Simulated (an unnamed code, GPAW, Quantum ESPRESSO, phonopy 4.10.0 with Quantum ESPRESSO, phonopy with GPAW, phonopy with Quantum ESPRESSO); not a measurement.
**H4C (I-43m): converging finite-displacement phonons**

Aim: how the phonons of H4C (I-43m) from displaced cells move with one setting.

Calculated with Quantum ESPRESSO 7.5; DFT LDA, plane waves, GBRV ultrasoft pseudopotentials (first level).

### Step 1. The starting structure

Symmetry: I-43m, No. 217, cubic system. Conventional cell: a = 4.958 Å, b = 4.958 Å, c = 4.958 Å, α = 90.00°, β = 90.00°, γ = 90.00°. Nearest to H lie 1 C at 1.09 Å. Nearest to C lie 4 H at 1.09 Å. Farther neighbours are not listed.

### Step 2. A probe with smearing

A cheap run with smearing and empty bands tells whether the crystal has a gap, which sets the smearing width and the k meshes later on.

This step: DFT LDA, scalar-relativistic, plane waves, PAW; PAW set soft_1 (unnamed code).

File input.yaml:

```yaml
crystal:
  lattice:
    - [2.47892468, 2.47892468, 2.47892468]
    - [-2.47892468, 2.47892468, 2.47892468]
    - [-2.47892468, -2.47892468, 2.47892468]
  atoms:
    - { symbol: H, position: [0.0, 0.0, 0.25368713] }
    - { symbol: H, position: [0.0, 0.74631287, 0.0] }
    - { symbol: H, position: [0.74631287, 0.25368713, 0.74631287] }
    - { symbol: H, position: [0.25368713, 0.0, 0.0] }
    - { symbol: C, position: [0.0, 0.0, 0.0] }
kpoints:
  mp_grid: { grid: [6, 6, 6] }
hamiltonian:
  xc: lda
  pseudopotentials: { kind: paw, paw: { folder: soft_1 }, xc_functional: pbe }
scf:
  occupations: { method: gaussian, width: 0.1 }
output:
  forces: true
  stress: true
  eigenvalues: true
```

Started as:

```console
dft run input.yaml --threads 2 --pin off --max-ram 5120MiB --backend cpu --events-out ev --progress --plain --runs-dir out
```

Numbers of over 12 decimals in the logs are rounded to 6 here.

The log of the run:

```text
Engine: dft, aarch64-unknown-linux-gnu
Pseudopotentials: kind: paw
Pseudopotential: H, paw, valence charge 1, recommended cutoff 420 eV (normal), soft_1/H.paw
Pseudopotential: C, paw, valence charge 4, recommended cutoff 420 eV (normal), soft_1/C.paw
Functional definition: SPW92
  exchange = slater_x
  correlation = pw_c
Crystal: 5 atoms, lattice volume = 60.933 Å³
Basis set: ecut = 420 eV, 1205 PW (Γ)
Bands: 9, of which v1, the nominal top of the filled ones, is band 4 counted from 1 (3 counted from 0)
Symmetry: 24 space group operations
Space group: I-43m (ITA 217), of the structure as read, at distance tolerance 3.9e-5 Å
k-points: 16 of 216 (time reversal used)
Non-local potential: H, projectors of the file, l = 0: 2, l = 1: 1
Non-local potential: C, projectors of the file, l = 0: 2, l = 1: 2, l = 2: 1
PAW form: soft (Blöchl's): semilocal exchange-correlation on the pseudo side does not see the compensation charge
[...]
Σ components = -306.304740   (vs F -306.304740, Δ=0.00e0)
--- Forces (eV/Å), atoms counted from 1 ---
  atom   1  H     -0.19094046    -0.19094046     0.19094046
  atom   2  H      0.19094046    -0.19094046    -0.19094046
  atom   3  H     -0.19094046     0.19094046    -0.19094046
  atom   4  H      0.19094046     0.19094046     0.19094046
  atom   5  C      0.00000000    -0.00000000     0.00000000
  max |Σ_I F_I| component: 1.09e-16 eV/Å
--- Stress (GPa, compression-positive) ---
        0.617801       0.000000      -0.000000
        0.000000       0.617801       0.000000
       -0.000000       0.000000       0.617801
  P = ⅓ Tr σ = 0.6178 GPa (6.178 kbar)
--- Band table (eV; the first three rows and the last of 16) ---
  k-point 0: bands = ["-14.6430", "-6.5609", "-6.5609", "-6.5609", "0.7257", "5.6771", "5.6771", "5.6771"]
  k-point 1: bands = ["-14.5874", "-6.7820", "-6.6308", "-6.5644", "1.1778", "5.2507", "5.3418", "6.1955"]
  k-point 2: bands = ["-14.4713", "-7.1931", "-6.7651", "-6.5723", "2.1601", "4.5158", "4.6406", "7.5859"]
  k-point 15: bands = ["-14.2529", "-7.1445", "-7.1445", "-7.1445", "3.8434", "3.8434", "6.8142", "6.8142"]
[key lines of the parts left out:]
SCF converged after 7 iterations
Free energy (F): -306.304740 eV
Fermi energy:    -2.916651 eV
```

It took 0.56 s on 2 threads of Arm Neoverse V1, shared host; peak memory 0.25 GiB; 0.97 s of CPU time.

Worked out from the results:

```yaml
pressure: 0.6178 GPa
gap_on_the_k_mesh: 7.287 eV
volume_per_atom: 12.19 Å³
```

A gap of 7.3 eV opens on this mesh, so the crystal is taken as an insulator; the start stands at 0.62 GPa.

### Step 3. Relaxing the cell, Quantum ESPRESSO LDA

A level has its own equilibrium cell, which is sought here; levels that aren't relaxed below take the first one's cell. Plane waves with GBRV ultrasoft potentials: the basis doesn't move with the atoms and converges with the cutoff.

This step: DFT LDA, plane waves, GBRV ultrasoft pseudopotentials (Quantum ESPRESSO 7.5).

File relax.py:

```python
import os
import numpy as np
from ase.io import read, write
from ase.calculators.espresso import Espresso, EspressoProfile
from ase.constraints import FixSymmetry
from ase.optimize import BFGS
from ase.filters import FrechetCellFilter

def calculator(label):
    return Espresso(profile=EspressoProfile(command='mpirun -n 2 pw.x -nk 2', pseudo_dir=os.path.abspath('pseudo')), directory=label,
                    pseudopotentials={'H': 'H.upf', 'C': 'C.upf'}, kpts=(6, 6, 6),
                    input_data=dict(ecutwfc=61.0, ecutrho=366.0, occupations='smearing', smearing='gaussian', degauss=0.002, conv_thr=1e-10,
                                    mixing_beta=0.7, electron_maxstep=200, tprnfor=True, tstress=True))

atoms = read('POSCAR')
atoms.set_constraint(FixSymmetry(atoms, symprec=1e-3))
atoms.calc = calculator('relax')
opt = BFGS(FrechetCellFilter(atoms), trajectory='relax.traj')
if not opt.run(fmax=0.002, steps=80):
    raise RuntimeError('relaxation not converged')
print('cell', atoms.cell.cellpar().round(4), 'volume per atom', round(atoms.get_volume() / len(atoms), 4))
```

File POSCAR:

```
H  C 
 1.0000000000000000
     2.4789246800000000    2.4789246800000000    2.4789246800000000
    -2.4789246800000000    2.4789246800000000    2.4789246800000000
    -2.4789246800000000   -2.4789246800000000    2.4789246800000000
 H   C  
   4   1
Direct
  0.0000000000000000  0.0000000000000000  0.2536871300000000
  0.0000000000000000  0.7463128700000000  0.0000000000000000
  0.7463128700000001  0.2536871300000000  0.7463128700000001
  0.2536871300000000  0.0000000000000000  0.0000000000000000
  0.0000000000000000  0.0000000000000000  0.0000000000000000
```

Started as:

```console
python relax.py
```

The log of the run:

```text
[banners, grids, parts of the stress and lines that vanish by symmetry left out]
[clock times left out]
Step          Energy          fmax
BFGS:    0     -220.116495        0.481498
BFGS:    1     -220.126638        0.237446
BFGS:    2     -220.130003        0.047157
BFGS:    3     -220.130126        0.050844
[...]
BFGS:   12     -220.225499        0.028054
BFGS:   13     -220.225576        0.001801
cell [  3.6796   3.6796   3.6796  70.5288 109.4712  70.5288] volume per atom 7.6705
```

Step by step:

```
step  energy less that of the first step (eV)  largest force (eV/Å)  volume (Å³)
   1                                   0.0000                0.4815        60.93
   2                                  -0.0101                0.2374        60.98
   3                                  -0.0135                0.0157        61.00
   4                                  -0.0136                0.0033        60.97
   5                                  -0.0147                0.0670        60.66
   6                                  -0.0168                0.1528        59.89
   7                                  -0.0232                0.3116        57.37
   8                                  -0.0415                0.5455        50.88
   9                                  -0.0596                0.6675        45.13
  10                                  -0.0730                0.7096        40.03
  11                                  -0.0824                0.6213        37.61
  12                                  -0.1017                0.3116        37.18
  13                                  -0.1090                0.0327        38.57
  14                                  -0.1091                0.0021        38.35
```

```
     cell as run  before  after   change
           a (Å)   4.294  3.680  -14.3 %
           b (Å)   4.294  3.680  -14.3 %
           c (Å)   4.294  3.680  -14.3 %
volume (Å³/atom)   12.19   7.67  -37.1 %
```

The atoms that moved most (Å, as changes of fractional coordinates times the final cell):

```
atom      dx      dy      dz  length
  H2   0.099  -0.099  -0.099   0.171
  H3  -0.099   0.099  -0.099   0.171
  H1  -0.099  -0.099   0.099   0.171
  H4   0.099   0.099   0.099   0.171
```

The relaxed structure:

```
CELL_PARAMETERS angstrom
2.12444 2.12444 2.12444
-2.12444 2.12444 2.12444
-2.12444 -2.12444 2.12444
ATOMIC_POSITIONS crystal
H 0.00000 0.00000 0.30014
H 0.00000 0.69986 0.00000
H 0.69986 0.30014 0.69986
H 0.30014 0.00000 0.00000
C 0.00000 0.00000 0.00000
```

Numbers from this step:

```yaml
volume_per_atom: 7.671 Å³
```

The cutoff is raised for this step, since the stress converges more slowly than the forces and a low one would shrink the cell.

### Step 4. Forces on displaced atoms, Quantum ESPRESSO LDA (own cell)

At the zone centre all cells move alike, so single atoms of the unit cell are moved, by 0.02 Å along the few directions that symmetry leaves unlike. A plane-wave run of another program serves as the yardstick of the series.

File forces.py:

```python
import os
import numpy as np
from ase.io import read, write
from ase.calculators.espresso import Espresso, EspressoProfile
from glob import glob

def calculator(label):
    return Espresso(profile=EspressoProfile(command='mpirun -n 2 pw.x -nk 2', pseudo_dir=os.path.abspath('pseudo')), directory=label,
                    pseudopotentials={'H': 'H.upf', 'C': 'C.upf'}, kpts=(6, 6, 6),
                    input_data=dict(ecutwfc=45.0, ecutrho=270.0, occupations='smearing', smearing='gaussian', degauss=0.002, conv_thr=1e-10,
                                    mixing_beta=0.7, electron_maxstep=200, tprnfor=True, tstress=False))

forces = []
for name in sorted(glob('POSCAR-*')):
    atoms = read(name, format='vasp')
    atoms.calc = calculator(name.replace('POSCAR', 'disp'))
    forces.append(atoms.get_forces())
    print(name, 'energy', round(atoms.get_potential_energy(), 6), 'eV  largest force', round(float(abs(forces[-1]).max()), 5), 'eV/A', flush=True)
np.save('forces.npy', np.array(forces))
```

File POSCAR:

```
H  C 
 1.0000000000000000
     2.1244438000000003    2.1244437999999990    2.1244438000000008
    -2.1244437999999999    2.1244437999999990    2.1244438000000003
    -2.1244438000000003   -2.1244437999999972    2.1244437999999990
 H   C  
   4   1
Direct
  0.0000000000000000 -0.0000000000000000  0.3001407000000000
  0.0000000000000000  0.6998593000000000 -0.0000000000000000
  0.6998592999999999  0.3001407000000001  0.6998592999999999
  0.3001407000000000  0.0000000000000000 -0.0000000000000000
  0.0000000000000000 -0.0000000000000000 -0.0000000000000000
```

File displace.py:

```python
import phonopy
from phonopy.interface.calculator import read_crystal_structure, write_supercells_with_displacements

cell, info = read_crystal_structure('POSCAR', interface_mode='vasp')
ph = phonopy.Phonopy(cell, supercell_matrix=[1, 1, 1], primitive_matrix='P')
ph.generate_displacements(distance=0.02)
write_supercells_with_displacements('vasp', ph.supercell, ph.supercells_with_displacements)
ph.save('phonopy_disp.yaml')
print(len(ph.supercells_with_displacements), 'displaced supercells of', len(ph.supercell), 'atoms')
```

Started as:

```console
python displace.py
python forces.py
```

The log of the run:

```text
POSCAR-001 energy -220.222051 eV  largest force 0.14948 eV/A
POSCAR-002 energy -220.222024 eV  largest force 0.15304 eV/A
POSCAR-003 energy -220.213231 eV  largest force 0.59718 eV/A
POSCAR-004 energy -220.213895 eV  largest force 0.53901 eV/A
```

The largest force components lie between 0.15 and 0.60 eV/Å. The forces are taken at 45 Ry, well under the cutoff of the relaxation, so they carry a larger basis error.

### Step 5. Force constants by phonopy, Quantum ESPRESSO LDA (own cell)

Forces over shifts give the constants, symmetry fills in the rest, and the drift of the forces is removed so that the acoustic modes vanish at Γ.

File phonons.py:

```python
import numpy as np
import phonopy

ph = phonopy.load('phonopy_disp.yaml', produce_fc=False, is_nac=False)
f = np.load('forces.npy')
ph.forces = f - f.mean(axis=1, keepdims=True)
ph.produce_force_constants()
ph.symmetrize_force_constants()
ph.run_qpoints([[0, 0, 0]])
print('THz', np.round(ph.qpoints.frequencies[0], 3))
ph.set_irreps([0, 0, 0], degeneracy_tolerance=0.05)
ph.show_irreps()
```

Started as:

```console
python phonons.py
```

The log of the run:

```text
THz [-0.    -0.    -0.     6.311  6.311  6.311 36.799 36.799 36.799 42.707
 42.707 87.797 92.363 92.363 92.363]

-------------------------------
  Irreducible representations
-------------------------------
q-point: [0. 0. 0.]
Point group: -43m
Point group at q-point: -43m

Original rotation matrices:

     1         2         3         4         5         6
 --------  --------  --------  --------  --------  --------
  1  0  0  -1  0  1   0 -1 -1   0  1  0   0  1  1   0 -1  0
  0  1  0   1  0  0  -1  0  1   0 -1 -1   0 -1  0  -1  0  0
  0  0  1  -1 -1  0   0  0 -1   1  1  0   1  1  0   0  0  1

     7         8         9        10        11        12
 --------  --------  --------  --------  --------  --------
 -1  0  0   1  0 -1   0  1  0   1  0  0  -1  0  1   0 -1 -1
  1  0 -1   0  1  1  -1 -1  0   0  0 -1   1  1  0   0  0  1
 -1 -1  0   0  0 -1   0  1  1   0 -1  0  -1  0  0   1  0 -1

    13        14        15        16        17        18
 --------  --------  --------  --------  --------  --------
  0 -1  0  -1  0  0   1  0 -1   0  1  1  -1 -1  0   0  0 -1
  0  0 -1   1  1  0   0  0  1  -1 -1  0   1  0  0  -1  0  1
  1  0  0  -1  0  1   0 -1 -1   0  1  0  -1  0  1   0 -1 -1

    19        20        21        22        23        24
 --------  --------  --------  --------  --------  --------
  1  1  0   0  0  1   0  0 -1   1  1  0   0  0  1  -1 -1  0
  0 -1 -1   0  1  0   0  1  1   0 -1  0  -1  0  0   1  0 -1
  0  1  0   1  0  0   1  0 -1   0  1  1   0 -1  0  -1  0  0

Transformation matrix:

-0.500 -0.500 -0.500
 0.500  0.500 -0.500
 0.500 -0.500 -0.500

Rotation matrices after transformation matrix:

     E        S4        C2        S4        C2        sgd
 --------  --------  --------  --------  --------  --------
  1  0  0   0  1  0  -1  0  0   0 -1  0   1  0  0   0  1  0
  0  1  0  -1  0  0   0 -1  0   1  0  0   0 -1  0   1  0  0
  0  0  1   0  0 -1   0  0  1   0  0 -1   0  0 -1   0  0  1

    C2        sgd       C3        sgd       C3        S4
 --------  --------  --------  --------  --------  --------
 -1  0  0   0 -1  0   0  0  1   0  0 -1   0  0  1   0  0 -1
  0  1  0  -1  0  0   1  0  0   0  1  0  -1  0  0   0 -1  0
  0  0 -1   0  0  1   0  1  0  -1  0  0   0 -1  0   1  0  0

    C3        sgd       C3        S4        C3        S4
 --------  --------  --------  --------  --------  --------
  0  0 -1   0  0  1   0  0 -1   0  0  1   0  1  0  -1  0  0
  1  0  0   0  1  0  -1  0  0   0 -1  0   0  0  1   0  0 -1
  0 -1  0   1  0  0   0  1  0  -1  0  0   1  0  0   0  1  0

    C3        sgd       C3        sgd       C3        S4
 --------  --------  --------  --------  --------  --------
  0 -1  0   1  0  0   0 -1  0   1  0  0   0  1  0  -1  0  0
  0  0  1   0  0 -1   0  0 -1   0  0  1   0  0 -1   0  0  1
 -1  0  0   0 -1  0   1  0  0   0  1  0  -1  0  0   0 -1  0

Character table:

  1 (  -0.000): T2
    ( 3,   0.0) ( 1, 180.0) ( 1, 180.0) ( 1, 180.0) ( 1, 180.0) ( 1,   0.0)
    ( 1, 180.0) ( 1,   0.0) ( 0,   0.0) ( 1,   0.0) ( 0,   0.0) ( 1, 180.0)
    ( 0,   0.0) ( 1,   0.0) ( 0,   0.0) ( 1, 180.0) ( 0,   0.0) ( 1, 180.0)
    ( 0,   0.0) ( 1,   0.0) ( 0,   0.0) ( 1,   0.0) ( 0,   0.0) ( 1, 180.0)

  4 (   6.311): T1
    ( 3,   0.0) ( 1,   0.0) ( 1, 180.0) ( 1,   0.0) ( 1, 180.0) ( 1, 180.0)
    ( 1, 180.0) ( 1, 180.0) ( 0,   0.0) ( 1, 180.0) ( 0,   0.0) ( 1,   0.0)
    ( 0,   0.0) ( 1, 180.0) ( 0,   0.0) ( 1,   0.0) ( 0,   0.0) ( 1,   0.0)
    ( 0,   0.0) ( 1, 180.0) ( 0,   0.0) ( 1, 180.0) ( 0,   0.0) ( 1,   0.0)

  7 (  36.799): T2
    ( 3,   0.0) ( 1, 180.0) ( 1, 180.0) ( 1, 180.0) ( 1, 180.0) ( 1,   0.0)
    ( 1, 180.0) ( 1,   0.0) ( 0,   0.0) ( 1,   0.0) ( 0,   0.0) ( 1, 180.0)
    ( 0,   0.0) ( 1,   0.0) ( 0,   0.0) ( 1, 180.0) ( 0,   0.0) ( 1, 180.0)
    ( 0,   0.0) ( 1,   0.0) ( 0,   0.0) ( 1,   0.0) ( 0,   0.0) ( 1, 180.0)

 10 (  42.707): E
    ( 2,   0.0) ( 0,   0.0) ( 2,   0.0) ( 0,   0.0) ( 2,   0.0) ( 0,   0.0)
    ( 2,   0.0) ( 0,   0.0) ( 1, 180.0) ( 0,   0.0) ( 1, 180.0) ( 0,   0.0)
    ( 1, 180.0) ( 0,   0.0) ( 1, 180.0) ( 0,   0.0) ( 1, 180.0) ( 0,   0.0)
    ( 1, 180.0) ( 0,   0.0) ( 1, 180.0) ( 0,   0.0) ( 1, 180.0) ( 0,   0.0)

 12 (  87.797): A1
    ( 1,   0.0) ( 1,   0.0) ( 1,   0.0) ( 1,   0.0) ( 1,   0.0) ( 1,   0.0)
    ( 1,   0.0) ( 1,   0.0) ( 1,   0.0) ( 1,   0.0) ( 1,   0.0) ( 1,   0.0)
    ( 1,   0.0) ( 1,   0.0) ( 1,   0.0) ( 1,   0.0) ( 1,   0.0) ( 1,   0.0)
    ( 1,   0.0) ( 1,   0.0) ( 1,   0.0) ( 1,   0.0) ( 1,   0.0) ( 1,   0.0)

 13 (  92.363): T2
    ( 3,   0.0) ( 1, 180.0) ( 1, 180.0) ( 1, 180.0) ( 1, 180.0) ( 1,   0.0)
    ( 1, 180.0) ( 1,   0.0) ( 0,   0.0) ( 1,   0.0) ( 0,   0.0) ( 1, 180.0)
    ( 0,   0.0) ( 1,   0.0) ( 0,   0.0) ( 1, 180.0) ( 0,   0.0) ( 1, 180.0)
    ( 0,   0.0) ( 1,   0.0) ( 0,   0.0) ( 1,   0.0) ( 0,   0.0) ( 1, 180.0)
```

Numbers from this step:

| Quantity | Value |
| --- | --- |
| highest optical zone-centre mode (no LO-TO term) | 3081 cm⁻¹ |
| lowest optical zone-centre mode | 210.5 cm⁻¹ |

No LO-TO term; unit eigenvectors of the mass-weighted matrix. Modes at Γ, with each element's share of the kinetic energy:

```
mode  frequency (cm⁻¹)  symmetry  H %  C %
   1               0.0        T2   25   75
   2               0.0        T2   25   75
   3               0.0        T2   25   75
   4             210.5        T1  100    0
   5             210.5        T1  100    0
   6             210.5        T1  100    0
   7            1227.5        T2   84   16
   8            1227.5        T2   84   16
   9            1227.5        T2   84   16
  10            1424.5         E  100    0
  11            1424.5         E  100    0
  12            2928.6        A1  100    0
  13            3080.9        T2   91    9
  14            3080.9        T2   91    9
  15            3080.9        T2   91    9
```

Displacements in mode 5 (210.5 cm⁻¹), the largest set to 1:
```
H1  -0.90  0.77 -0.13
H2  -0.87 -0.77 -0.10
H3   0.90  1.00  0.10
H4   0.87 -1.00  0.13
C5   0.00  0.00  0.00
```

Displacements in mode 7 (1227.5 cm⁻¹), the largest set to 1:
```
H1  -0.20  0.54  0.62
H2   0.76  1.00 -0.34
H3   0.83  0.93  0.23
H4  -0.13  0.61 -0.73
C5  -0.11 -0.26  0.02
```

The lowest optical mode at Γ lies at 210 cm⁻¹.

### Step 6. Displaced cells, grid spacing 0.13 Å

On a coarse grid the energy ripples as an atom moves between points, which second derivatives magnify. Atomic orbitals (sz(dzp)) on a grid make a smaller and less complete basis than plane waves.

This step: DFT LDA, scalar-relativistic, numerical atomic orbitals (sz(dzp)), GPAW PAW setups (GPAW 26.7.0).

File forces.py:

```python
import os
import numpy as np
from ase.io import read, write
from gpaw import GPAW, FermiDirac
from glob import glob
from ase.parallel import parprint, world

def calculator(label):
    return GPAW(mode='lcao', basis='sz(dzp)', h=0.13, xc='LDA', kpts={'size': (6, 6, 6), 'gamma': True},
                occupations=FermiDirac(0.01), convergence={'density': 1e-7}, maxiter=200, txt=label + '.txt')

forces = []
for name in sorted(glob('POSCAR-*')):
    atoms = read(name, format='vasp')
    atoms.calc = calculator(name.replace('POSCAR', 'disp'))
    forces.append(atoms.get_forces())
    parprint(name, 'energy', round(atoms.get_potential_energy(), 6), 'eV  largest force', round(float(abs(forces[-1]).max()), 5), 'eV/A', flush=True)
if world.rank == 0:
    np.save('forces.npy', np.array(forces))
```

POSCAR is that of step 4.

displace.py is that of step 4.

Started as:

```console
python displace.py
mpirun -n 2 gpaw python forces.py
```

The log of the run:

```text
POSCAR-001 energy -21.830244 eV  largest force 1.78446 eV/A
POSCAR-002 energy -21.867465 eV  largest force 1.64843 eV/A
POSCAR-003 energy -21.837795 eV  largest force 2.11117 eV/A
POSCAR-004 energy -21.838571 eV  largest force 1.77832 eV/A
```

The largest force components lie between 1.6 and 2.1 eV/Å.

[end of part 1 of 3]

[Host names and launcher messages were left out of these logs when they were recorded.]

[Logs are printed without paths, hosts, clocks, repeated set-up lines and the standing remarks that a program may print on its own settings, such as how far it seeks lower states.]

[Hosts, paths, dates, database ids (printed as entryN), source tags and the programs' standing remarks are cut or masked in the printed files.]
